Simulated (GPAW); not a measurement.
# Bilayer T-MgI2: surface electronic structure

Wanted: the bands by layer, the work function or ionisation potential, and valence spectra of bilayer T-MgI2. Spin–orbit coupling is left out of the bands unless a step names it.

Main program and level: GPAW 26.7.0; DFT, PBEsol, PAW datasets of GPAW, plane waves, scalar-relativistic.

Most raw output is cut from this account.

The database entry behind the starting cell has ideal inner coordinates that were not refined, so it need not match the best structure at ambient conditions.

## 1. The starting structure

Symmetry: P-3m1, No. 164, trigonal system. Conventional cell: a = 4.140 Å, b = 4.140 Å, c = 6.880 Å, α = 90.00°, β = 90.00°, γ = 120.00°. Nearest to I lie 3 Mg at 2.94 Å. Nearest to Mg lie 6 I at 2.94 Å. Farther neighbours and most contacts between anions are not listed.

As a file:

```xyz
3
Lattice="4.1400 0.0000 0.0000 -2.0700 3.5853 0.0000 0.0000 0.0000 6.8800" Properties=species:S:1:pos:R:3 pbc="T T T"
I     2.0700    1.1951    5.1600
I     0.0000    2.3902    1.7200
Mg    0.0000    0.0000    0.0000
```

## 2. The crystal that the slab is cut from

The crystal itself, as given and without relaxation, is the reference for what the surface changes.

Input file run.py:

```python
import json
import numpy as np
from ase import Atoms
from ase.parallel import paropen
from gpaw import GPAW, PW, FermiDirac, Mixer, MixerDif, setup_paths

setup_paths.insert(0, '.')
atoms = Atoms(['I', 'I', 'Mg'],
              cell=[[4.14, 0.0, 0.0], [-2.07, 3.585345, 0.0], [0.0, 0.0, 6.88]],
              scaled_positions=[[0.666667, 0.333333, 0.75], [0.333333, 0.666667, 0.25], [0.0, 0.0, 0.0]],
              pbc=(True, True, True))
params = dict(mode=PW(420),
              xc='PBEsol',
              kpts={'size': (12, 12, 4), 'gamma': True},
              occupations=FermiDirac(0.02),
              nbands=-12,
              maxiter=200,
              txt='gs.txt')
atoms.calc = calc = GPAW(**params)
atoms.get_potential_energy()
ef = calc.get_fermi_level()
nk, ns = len(calc.get_ibz_k_points()), calc.get_number_of_spins()
out = dict(free=atoms.get_potential_energy(force_consistent=True), ef=ef, nel=calc.get_number_of_electrons(), cell=atoms.cell[:], frac=atoms.get_scaled_positions(wrap=False),
           eig=[[calc.get_eigenvalues(k, s) for k in range(nk)] for s in range(ns)], forces=atoms.get_forces(apply_constraint=False))
out['site_potential'] = calc.get_atomic_electrostatic_potentials()
dense = calc.fixed_density(kpts={'size': (12, 12, 6), 'gamma': True}, txt='dos.txt')
out['eig_dense'] = [[dense.get_eigenvalues(k, s) for k in range(len(dense.get_ibz_k_points()))] for s in range(ns)]
dos = dense.dos(shift_fermi_level=False)
e = ef + np.arange(-30, 12, 0.05)
out['e'], out['dos'] = e - ef, dos.raw_dos(e, width=0.1)
with paropen('out.json', 'w') as f:
    json.dump(out, f, default=lambda a: a.tolist())
```

On the command line:

```console
$ gpaw-setup -f PBEsol I > setup.log
$ gpaw-setup -f PBEsol Mg > setup.log
$ OMP_NUM_THREADS=1 mpirun -n 4 gpaw python run.py > run.log
```

Run time: 29 s. Hardware: 4 MPI ranks of AMD EPYC 9R45, shared host; 1.9 min of CPU time.

This step gave:

```yaml
free_energy: -8.447 eV
fermi_energy: 4.288 eV
gap_from_the_dos_mesh: 3.427 eV
```

The DOS has structure finer than the step of the table below, so its rows give means over 0.5 eV, whole bins alone (the curve runs from -13.2 to 7.96 eV). Peaks (eV: height): -11.24: 9.18, -3.24: 3.91, -0.54: 6.85, 4.06: 2.11, 6.36: 3.38, 7.06: 4.97.

DOS against E, zero at the valence-band maximum; means over each step:

E (eV), DOS (states/eV/cell) and a bar:
```
    -12.5       0.00 
    -12.0       0.68 ####
    -11.5       4.34 ########################
    -11.0       2.98 ################
    -10.5       0.00 
    -10.0       0.00 
     -9.5       0.00 
     -9.0       0.00 
     -8.5       0.00 
     -8.0       0.00 
     -7.5       0.00 
     -7.0       0.00 
     -6.5       0.00 
     -6.0       0.00 
     -5.5       0.00 
     -5.0       0.00 
     -4.5       0.00 
     -4.0       0.01 
     -3.5       2.00 ###########
     -3.0       3.22 ##################
     -2.5       1.93 ###########
     -2.0       2.60 ##############
     -1.5       3.35 ##################
     -1.0       4.41 ########################
     -0.5       5.43 ##############################
      0.0       1.05 ######
      0.5       0.00 
      1.0       0.00 
      1.5       0.00 
      2.0       0.00 
      2.5       0.00 
      3.0       0.00 
      3.5       0.54 ###
      4.0       1.65 #########
      4.5       1.63 #########
      5.0       1.06 ######
      5.5       2.21 ############
      6.0       3.09 #################
      6.5       2.85 ################
      7.0       4.44 #########################
      7.5       3.12 #################
```

## 3. Relaxing the atoms

System of this step: MgI2. The cell holds 6 atoms: 4 I and 2 Mg. Its edges and angles: a = 4.140 Å, b = 4.140 Å, c = 25.320 Å, α = 90.0°, β = 90.0°, γ = 120.0°. It derives from MgI2. How the cell was made: sheets cut from a layered crystal; 2 sheets. Regions: L1, 1 atom (1 I); L2, 1 atom (1 Mg); L3, 1 atom (1 I); rest, 3 atoms (2 I and 1 Mg). Vacuum lies along c.

Levels and vacuum steps follow bond lengths, so the atoms are relaxed first.

Input file run.py:

```python
import json
import numpy as np
from ase import Atoms
from ase.parallel import paropen
from gpaw import GPAW, PW, FermiDirac, Mixer, MixerDif, setup_paths
from ase.constraints import FixAtoms
from ase.optimize import BFGS

setup_paths.insert(0, '.')
atoms = Atoms(['I', 'Mg', 'I', 'I', 'Mg', 'I'],
              cell=[[4.14, 0.0, 0.0], [-2.07, 3.585345, 0.0], [0.0, 0.0, 25.32]],
              scaled_positions=[[0.333333, 0.666667, 0.703791], [0.0, 0.0, 0.635861], [0.666667, 0.333333, 0.56793], [0.333333, 0.666667, 0.43207], [0.0, 0.0, 0.364139], [0.666667, 0.333333, 0.296209]],
              pbc=(True, True, True))
params = dict(mode=PW(420),
              xc='PBEsol',
              kpts={'size': (6, 6, 1), 'gamma': True},
              occupations=FermiDirac(0.02),
              nbands=-8,
              maxiter=200,
              txt='gs.txt',
              mixer=Mixer(0.05, 8, 80))
atoms.calc = calc = GPAW(**params)
opt = BFGS(atoms, trajectory='relax.traj', logfile='relax.log')
done = opt.run(fmax=0.03, steps=45)
atoms.get_potential_energy()
ef = calc.get_fermi_level()
nk, ns = len(calc.get_ibz_k_points()), calc.get_number_of_spins()
out = dict(free=atoms.get_potential_energy(force_consistent=True), ef=ef, nel=calc.get_number_of_electrons(), cell=atoms.cell[:], frac=atoms.get_scaled_positions(wrap=False),
           eig=[[calc.get_eigenvalues(k, s) for k in range(nk)] for s in range(ns)], forces=atoms.get_forces(apply_constraint=False), done=bool(done))
out['v'] = calc.get_electrostatic_potential().mean(axis=(0, 1))
with paropen('out.json', 'w') as f:
    json.dump(out, f, default=lambda a: a.tolist())
```

The job ended after 31 s (4 MPI ranks; 2.1 min of CPU time).

Relaxation path:

| step | energy less that of the first step (eV) | largest force (eV/Å) |
| --- | --- | --- |
| 1 | 0.0000 | 0.2925 |
| 2 | -0.0042 | 0.2705 |
| 3 | -0.0311 | 0.0355 |
| 4 | -0.0313 | 0.0102 |

The atoms that moved most (Å):

| atom | dx | dy | dz | length |
| --- | --- | --- | --- | --- |
| I3 | 0.000 | 0.000 | 0.058 | 0.058 |
| I4 | 0.000 | 0.000 | -0.058 | 0.058 |
| I1 | 0.000 | 0.000 | -0.053 | 0.053 |
| I6 | 0.000 | 0.000 | 0.053 | 0.053 |

Final coordinates:

```cif
data_structure
_symmetry_space_group_name_H-M 'P 1'
_symmetry_Int_Tables_number 1
_cell_length_a 4.1400
_cell_length_b 4.1400
_cell_length_c 25.3200
_cell_angle_alpha 90.000
_cell_angle_beta 90.000
_cell_angle_gamma 120.000
_cell_volume 375.83
loop_
_atom_site_label
_atom_site_type_symbol
_atom_site_fract_x
_atom_site_fract_y
_atom_site_fract_z
_atom_site_occupancy
I1 I 0.33333 0.66667 0.70172 1
Mg2 Mg 0.00000 0.00000 0.63596 1
I3 I 0.66667 0.33333 0.57024 1
I4 I 0.33333 0.66667 0.42976 1
Mg5 Mg 0.00000 0.00000 0.36404 1
I6 I 0.66667 0.33333 0.29828 1
```

Numbers from this step:

```yaml
free_energy: -16.90 eV
fermi_energy: 0.4352 eV
gap_on_the_k_mesh: 3.598 eV
ionisation_potential_upper_face: 6.399 eV
upper_vacuum_level_less_the_lowest_empty_level_kohn_sham_affinity: 2.801 eV
ionisation_potential_lower_face: 6.399 eV
```

The relaxation ends 5.2 meV an atom lower, with a reported largest force of 0.010 eV/Å.

## 4. Layer-resolved bands, DOS and potential

The main run: bands along the zone's path, each state's share in the top and middle regions, the DOS and the planar potential.

Input file run.py:

```python
import json
import numpy as np
from ase import Atoms
from ase.parallel import paropen
from gpaw import GPAW, PW, FermiDirac, Mixer, MixerDif, setup_paths

setup_paths.insert(0, '.')
atoms = Atoms(['I', 'Mg', 'I', 'I', 'Mg', 'I'],
              cell=[[4.14, 0.0, 0.0], [-2.07, 3.585345, 0.0], [0.0, 0.0, 25.32]],
              scaled_positions=[[0.333333, 0.666667, 0.701715], [0.0, 0.0, 0.635962], [0.666667, 0.333333, 0.570239], [0.333333, 0.666667, 0.429761], [-0.0, -0.0, 0.364038], [0.666667, 0.333333, 0.298285]],
              pbc=(True, True, True))
params = dict(mode=PW(420),
              xc='PBEsol',
              kpts={'size': (6, 6, 1), 'gamma': True},
              occupations=FermiDirac(0.02),
              nbands=-12,
              maxiter=200,
              txt='gs.txt',
              mixer=Mixer(0.05, 8, 80))
atoms.calc = calc = GPAW(**params)
atoms.get_potential_energy()
ef = calc.get_fermi_level()
nk, ns = len(calc.get_ibz_k_points()), calc.get_number_of_spins()
out = dict(free=atoms.get_potential_energy(force_consistent=True), ef=ef, nel=calc.get_number_of_electrons(), cell=atoms.cell[:], frac=atoms.get_scaled_positions(wrap=False),
           eig=[[calc.get_eigenvalues(k, s) for k in range(nk)] for s in range(ns)], forces=atoms.get_forces(apply_constraint=False))
out['v'] = calc.get_electrostatic_potential().mean(axis=(0, 1))
out['site_potential'] = calc.get_atomic_electrostatic_potentials()
dos = calc.dos(shift_fermi_level=False)
e = ef + np.arange(-30, 12, 0.05)
out['e'], out['dos'] = e - ef, dos.raw_dos(e, width=0.12)
kpts = [[0.333333, 0.333333, 0.0], [0.316667, 0.316667, 0.0], [0.3, 0.3, 0.0], [0.283333, 0.283333, 0.0], ..., [0.35, 0.3, 0.0]]  # list cut here
bands = calc.fixed_density(kpts=kpts, symmetry='off', txt='bands.txt', convergence={'bands': -3})
out['band_e'] = [[bands.get_eigenvalues(k, s) for k in range(len(kpts))] for s in range(ns)]
bands.write('bands.gpw', mode='all')
with paropen('out.json', 'w') as f:
    json.dump(out, f, default=lambda a: a.tolist())
```

Wall time 70 s (4 MPI ranks).

Numbers from this step:

```yaml
fermi_energy: 0.4871 eV
ionisation_potential_upper_face: 6.4 eV
upper_vacuum_level_less_the_lowest_empty_level_kohn_sham_affinity: 2.802 eV
ionisation_potential_lower_face: 6.4 eV
```

A(k,E), total over k along the path and E. Zero: valence-band maximum.

Ten even steps from '0' (0.0 eV⁻¹) to '9' (11.8 eV⁻¹), each cell a mean:
```
112222321233333233211111113311
221222345322222221122222233222
000000000220001222222222220000
111112222212222221000000000011
111100000011111101221000002211
000000000000100000001222210000
000000000000000000000000000000
000000000000000000000000000000
000000000000000000000000000000
000000000000000000000000000000
000000000000000000000000000000
000000000001111000000000000000
001112235679998644333221100000
433234543442123554433344444444
012332124210001222223344432210
222222330000000002111110012322
544222100000000000121100001345
222222222221112222222222222222
000000000000000000000222222100
000000000000000000000000000000
000000000000000000000000000000
000000000000000000000000000000
```
Columns: k along the path (Å⁻¹) from 0 to 2.39; rows upwards: E (eV) from -5.54 to 6.75.

A(k,E), top over k along the path and E. Zero: valence-band maximum.

Values in eV⁻¹, 12 rows by 16 columns, each cell a mean:
```
0.87 0.89 0.95 1.42 1.33 1.25 1.37 1.35 1.14 1.00 0.88 0.74 0.63 0.94 1.36 0.88
0.17 0.23 0.36 0.60 0.85 0.74 0.51 0.60 0.87 0.72 0.62 0.78 0.90 0.60 0.12 0.15
0.57 0.59 0.49 0.19 0.15 0.50 0.71 0.62 0.39 0.52 0.62 0.44 0.23 0.54 0.63 0.57
0.02 0.02 0.02 0.02 0.02 0.03 0.05 0.04 0.02 0.02 0.05 0.26 0.47 0.15 0.03 0.02
0.01 0.01 0.01 0.01 0.02 0.02 0.02 0.02 0.02 0.02 0.02 0.02 0.02 0.02 0.01 0.01
0.02 0.02 0.02 0.02 0.03 0.04 0.05 0.05 0.04 0.03 0.03 0.02 0.02 0.02 0.02 0.02
0.09 0.12 0.25 0.40 0.80 1.31 1.98 1.65 0.91 0.73 0.53 0.30 0.22 0.13 0.10 0.09
1.09 1.16 1.35 1.33 1.50 1.34 0.67 1.01 1.61 1.32 1.31 1.59 1.69 1.52 1.14 1.09
1.06 1.07 0.93 1.05 0.47 0.08 0.06 0.07 0.24 0.71 0.65 0.42 0.38 0.65 1.06 1.06
1.18 1.06 0.89 0.63 0.62 0.61 0.60 0.60 0.62 0.63 0.90 0.95 0.72 0.79 1.03 1.17
0.06 0.06 0.05 0.03 0.03 0.04 0.04 0.04 0.03 0.03 0.05 0.20 0.43 0.36 0.13 0.06
0.01 0.01 0.01 0.01 0.01 0.01 0.01 0.01 0.01 0.01 0.01 0.01 0.02 0.02 0.01 0.01
```
Columns: k along the path (Å⁻¹) from 0 to 2.39; rows upwards: E (eV) from -5.54 to 6.75.

A(k,E), middle over k along the path and E. Zero: valence-band maximum.

Values in eV⁻¹, 12 rows by 16 columns, each cell a mean:
```
0.76 0.73 0.80 1.17 1.02 0.66 0.68 0.69 0.70 0.64 0.71 0.73 0.65 0.94 1.32 0.77
0.13 0.20 0.32 0.50 0.76 0.84 0.64 0.74 0.85 0.70 0.70 0.91 1.02 0.74 0.14 0.12
0.45 0.48 0.40 0.16 0.15 0.49 0.69 0.59 0.40 0.47 0.53 0.37 0.20 0.45 0.51 0.46
0.02 0.02 0.02 0.02 0.02 0.03 0.06 0.04 0.02 0.02 0.05 0.22 0.39 0.13 0.03 0.02
0.01 0.01 0.02 0.02 0.02 0.02 0.03 0.03 0.02 0.02 0.02 0.02 0.02 0.02 0.02 0.01
0.02 0.02 0.03 0.03 0.04 0.06 0.08 0.07 0.05 0.04 0.03 0.03 0.03 0.03 0.02 0.02
0.12 0.16 0.35 0.59 1.25 2.01 2.97 2.51 1.37 1.12 0.84 0.49 0.35 0.18 0.13 0.11
1.34 1.44 1.84 1.91 1.95 1.79 0.87 1.34 2.18 1.77 1.70 2.02 2.13 1.92 1.45 1.35
1.35 1.39 1.06 1.27 0.66 0.10 0.07 0.08 0.34 0.90 0.75 0.53 0.50 0.87 1.38 1.36
1.51 1.34 1.13 0.67 0.59 0.54 0.53 0.53 0.57 0.64 1.11 1.15 0.88 0.97 1.27 1.49
0.08 0.08 0.05 0.04 0.03 0.04 0.05 0.04 0.04 0.03 0.06 0.25 0.54 0.46 0.16 0.08
0.02 0.02 0.01 0.01 0.01 0.01 0.01 0.01 0.01 0.01 0.01 0.02 0.02 0.02 0.02 0.02
```
Columns: k along the path (Å⁻¹) from 0 to 2.39; rows upwards: E (eV) from -5.54 to 6.75.

Peaks of A(k,E) at the labelled points: for each region the eleven nearest the zero at most, each over 6 % of that point's highest, and the highest may be left out; weight and spread sum the levels within three half widths or 0.3 eV, so near peaks share levels. Peaks of the spectral function, the first 40 of 97 rows:

| point | weight on | E (eV) | A (1/eV) | weight near the peak | rms spread of levels (eV) |
| --- | --- | --- | --- | --- | --- |
| K | total | -3.22 | 6.456 | 2 | 0.043 |
| K | total | -2.64 | 9.438 | 4 | 0.098 |
| K | total | -2.46 | 9.444 | 4 | 0.098 |
| K | total | -2.08 | 5.472 | 2 | 0.077 |
| K | total | -1.94 | 5.263 | 2 | 0.077 |
| K | total | -0.98 | 8.465 | 2 | 0 |
| K | total | -0.64 | 8.451 | 2 | 0 |
| K | total | 4.2 | 4.082 | 1 | 0 |
| K | total | 4.68 | 4.099 | 1 | 0 |
| K | total | 6.08 | 8.081 | 2 | 0 |
| K | total | 6.84 | 8.048 | 2 | 0 |
| K | top | -3.2 | 2.051 | 0.631 | 0.043 |
| K | top | -2.64 | 2.675 | 1.247 | 0.097 |
| K | top | -2.46 | 3.191 | 1.247 | 0.097 |
| K | top | -2.08 | 1.596 | 0.556 | 0.077 |
| K | top | -1.94 | 1.436 | 0.556 | 0.077 |
| K | top | -0.98 | 2.767 | 0.658 | 0 |
| K | top | -0.64 | 2.467 | 0.58 | 0 |
| K | top | 4.2 | 1.392 | 0.34 | 0 |
| K | top | 4.68 | 1.557 | 0.382 | 0 |
| K | top | 6.08 | 2.675 | 0.661 | 0 |
| K | top | 6.84 | 3.081 | 0.769 | 0 |
| K | middle | -3.24 | 2.42 | 0.738 | 0.043 |
| K | middle | -2.64 | 4.088 | 1.506 | 0.096 |
| K | middle | -2.46 | 3.062 | 1.506 | 0.096 |
| K | middle | -2.08 | 2.28 | 0.889 | 0.077 |
| K | middle | -1.94 | 2.391 | 0.889 | 0.077 |
| K | middle | -0.98 | 2.932 | 0.683 | 0 |
| K | middle | -0.64 | 3.516 | 0.84 | 0 |
| K | middle | 4.2 | 1.298 | 0.32 | 0 |
| K | middle | 4.68 | 0.984 | 0.237 | 0 |
| K | middle | 6.08 | 2.726 | 0.677 | 0 |
| K | middle | 6.84 | 1.869 | 0.457 | 0 |
| Γ | total | -3.32 | 4.146 | 1 | 0 |
| Γ | total | -2.9 | 4.146 | 1 | 0 |
| Γ | total | -1.02 | 4.317 | 1 | 0 |
| Γ | total | -0.32 | 19.51 | 7 | 0.122 |
| Γ | total | -0.02 | 16.06 | 7 | 0.136 |
| Γ | total | 3.9 | 4.177 | 1 | 0 |
| Γ | total | 4.38 | 4.341 | 1 | 0 |

From the valence-band maximum. Planar mean, electrostatic potential against z:

| z (Å) | planar mean, electrostatic potential (eV) |
| --- | --- |
| 0.0 | 6.40 |
| 0.5 | 6.40 |
| 1.0 | 6.40 |
| 1.5 | 6.40 |
| 2.0 | 6.40 |
| 2.5 | 6.40 |
| 3.0 | 6.40 |
| 3.5 | 6.40 |
| 4.0 | 6.40 |
| 4.5 | 6.39 |
| 5.0 | 6.37 |
| 5.5 | 6.28 |
| 6.0 | 5.87 |
| 6.5 | 4.04 |
| 7.0 | -2.77 |
| 7.5 | -13.1 |
| 8.0 | -6.44 |
| 8.5 | -0.623 |
| 9.0 | -2.66 |
| 9.5 | -2.25 |
| 10.0 | -0.819 |
| 10.5 | -7.88 |
| 11.0 | -12.4 |
| 11.5 | -1.36 |
| 12.0 | 4.46 |
| 12.5 | 5.86 |
| 13.0 | 5.61 |
| 13.5 | 3.16 |
| 14.0 | -5.44 |
| 14.5 | -13.1 |
| 15.0 | -4.25 |
| 15.5 | -0.607 |
| 16.0 | -3.23 |
| 16.5 | -1.49 |
| 17.0 | -1.53 |
| 17.5 | -10.3 |
| 18.0 | -10.4 |
| 18.5 | 0.599 |
| 19.0 | 5.02 |
| 19.5 | 6.09 |
| 20.0 | 6.33 |
| 20.5 | 6.38 |
| 21.0 | 6.40 |
| 21.5 | 6.40 |
| 22.0 | 6.40 |
| 22.5 | 6.40 |
| 23.0 | 6.40 |
| 23.5 | 6.40 |
| 24.0 | 6.40 |
| 24.5 | 6.40 |
| 25.0 | 6.40 |

The DOS has structure finer than the step of the table below, so its rows give means over 0.5 eV, whole bins alone (the curve runs from -13.2 to 6.46 eV). Peaks (eV: height): -11.14: 16.8, -2.84: 7.49, -1.84: 7.45, -1.44: 7.95, -0.64: 14.9, 4.26: 5.78, 6.16: 11.4.

Table of DOS by E, zero at the valence-band maximum; means over each step:

| E (eV) | DOS (states/eV/cell) |
| --- | --- |
| -12.5 | 4.5e-4 |
| -12.0 | 1.29 |
| -11.5 | 7.23 |
| -11.0 | 7.48 |
| -10.5 | 9.4e-4 |
| -10.0 | 0 |
| -9.5 | 0 |
| -9.0 | 0 |
| -8.5 | 0 |
| -8.0 | 0 |
| -7.5 | 0 |
| -7.0 | 0 |
| -6.5 | 0 |
| -6.0 | 0 |
| -5.5 | 0 |
| -5.0 | 0 |
| -4.5 | 0 |
| -4.0 | 0.0580 |
| -3.5 | 3.59 |
| -3.0 | 6.58 |
| -2.5 | 3.73 |
| -2.0 | 4.85 |
| -1.5 | 6.46 |
| -1.0 | 8.80 |
| -0.5 | 11.3 |
| 0.0 | 2.62 |
| 0.5 | 0.00216 |
| 1.0 | 0 |
| 1.5 | 0 |
| 2.0 | 0 |
| 2.5 | 0 |
| 3.0 | 0 |
| 3.5 | 0.608 |
| 4.0 | 2.39 |
| 4.5 | 3.37 |
| 5.0 | 2.64 |
| 5.5 | 3.39 |
| 6.0 | 7.51 |

Electrostatic potential energy averaged over the atom's compensation charge by atom:

| atom | electrostatic potential energy averaged over the atom's compensation charge (eV) |
| --- | --- |
| I1 | -141 |
| Mg2 | -57 |
| I3 | -141 |
| I4 | -141 |
| Mg5 | -57 |
| I6 | -141 |

States with weight above 0.08 nearest the zero at K of the zone, within the window kept, -3.6 to 6.9 eV (levels that the program groups as degenerate share a row):

| E (eV) | weight, total | weight, top | weight, middle |
| --- | --- | --- | --- |
| -3.26 | 1.00 | 0.29 | 0.41 |
| -3.17 | 1.00 | 0.34 | 0.33 |
| -2.64 | 2.00 | 0.55 | 0.91 |
| -2.45 | 2.00 | 0.70 | 0.60 |
| -2.08 | 1.00 | 0.29 | 0.41 |
| -1.93 | 1.00 | 0.26 | 0.47 |
| -0.98 | 2.00 | 0.66 | 0.68 |
| -0.64 | 2.00 | 0.58 | 0.84 |
| 4.21 | 1.00 | 0.34 | 0.32 |
| 4.69 | 1.00 | 0.38 | 0.24 |

States with weight above 0.08 nearest the zero at Γ of the zone, within the window kept, -3.6 to 6.9 eV (levels that the program groups as degenerate share a row):

| E (eV) | weight, total | weight, top | weight, middle |
| --- | --- | --- | --- |
| -3.32 | 1.00 | 0.31 | 0.38 |
| -2.90 | 1.00 | 0.38 | 0.23 |
| -1.03 | 1.00 | 0.33 | 0.33 |
| -0.34 | 2.00 | 0.48 | 1.04 |
| -0.31 | 1.00 | 0.30 | 0.40 |
| -0.29 | 2.00 | 0.63 | 0.75 |
| -0.05 | 2.00 | 0.65 | 0.70 |
| 0.00 | 2.00 | 0.51 | 0.98 |
| 3.90 | 1.00 | 0.31 | 0.38 |
| 4.39 | 1.00 | 0.38 | 0.23 |

States with weight above 0.08 nearest the zero at M of the zone, within the window kept, -3.6 to 6.9 eV (levels that the program groups as degenerate share a row):

| E (eV) | weight, total | weight, top | weight, middle |
| --- | --- | --- | --- |
| -3.07 | 1.00 | 0.32 | 0.35 |
| -2.89 | 1.00 | 0.30 | 0.39 |
| -1.63 | 1.00 | 0.30 | 0.41 |
| -1.27 | 1.00 | 0.36 | 0.28 |
| -1.27 | 1.00 | 0.26 | 0.47 |
| -1.19 | 1.00 | 0.32 | 0.35 |
| -0.77 | 1.00 | 0.28 | 0.43 |
| -0.72 | 1.00 | 0.34 | 0.33 |
| -0.55 | 1.00 | 0.30 | 0.39 |
| -0.43 | 1.00 | 0.25 | 0.50 |

The largest force component on a free atom is 0.009 eV/Å, so the atoms are at rest for these settings too.

## 5. Results

| Property | Result |
| --- | --- |
| ionisation potential | 6.40 eV |
| electron affinity (Kohn–Sham) | 2.80 eV |

In words: The valence top of bilayer T-MgI2 lies 6.40 eV below the vacuum and the lowest empty level 2.80 eV. The gap on the path is indirect, from Γ to M. The scalar-relativistic gap is 0.17 eV wider than in the crystal as given, the usual direction, since the bands that disperse along the stacking narrow in few sheets; relaxation of the sheet may add to it. The in-plane lattice is the parent's, not this functional's own, and band edges are sensitive to such strain. Spin–orbit coupling is left out, which matters for the heavy atoms here. The affinity uses the Kohn–Sham gap, which is too small, so the true affinity is lower and the true ionisation potential usually higher.

[Logs are printed without paths, hosts, clocks, repeated set-up lines and the standing remarks that a program may print on its own settings, such as how far it seeks lower states.]

[Hosts, paths, dates, database ids (printed as entryN), source tags and the programs' standing remarks are cut or masked in the printed files.]

[Maps of the electrostatic potential energy from the unnamed code leave out the sawtooth potential of an applied field or a dipole correction, so their vacuum need not be flat; work functions include it.]
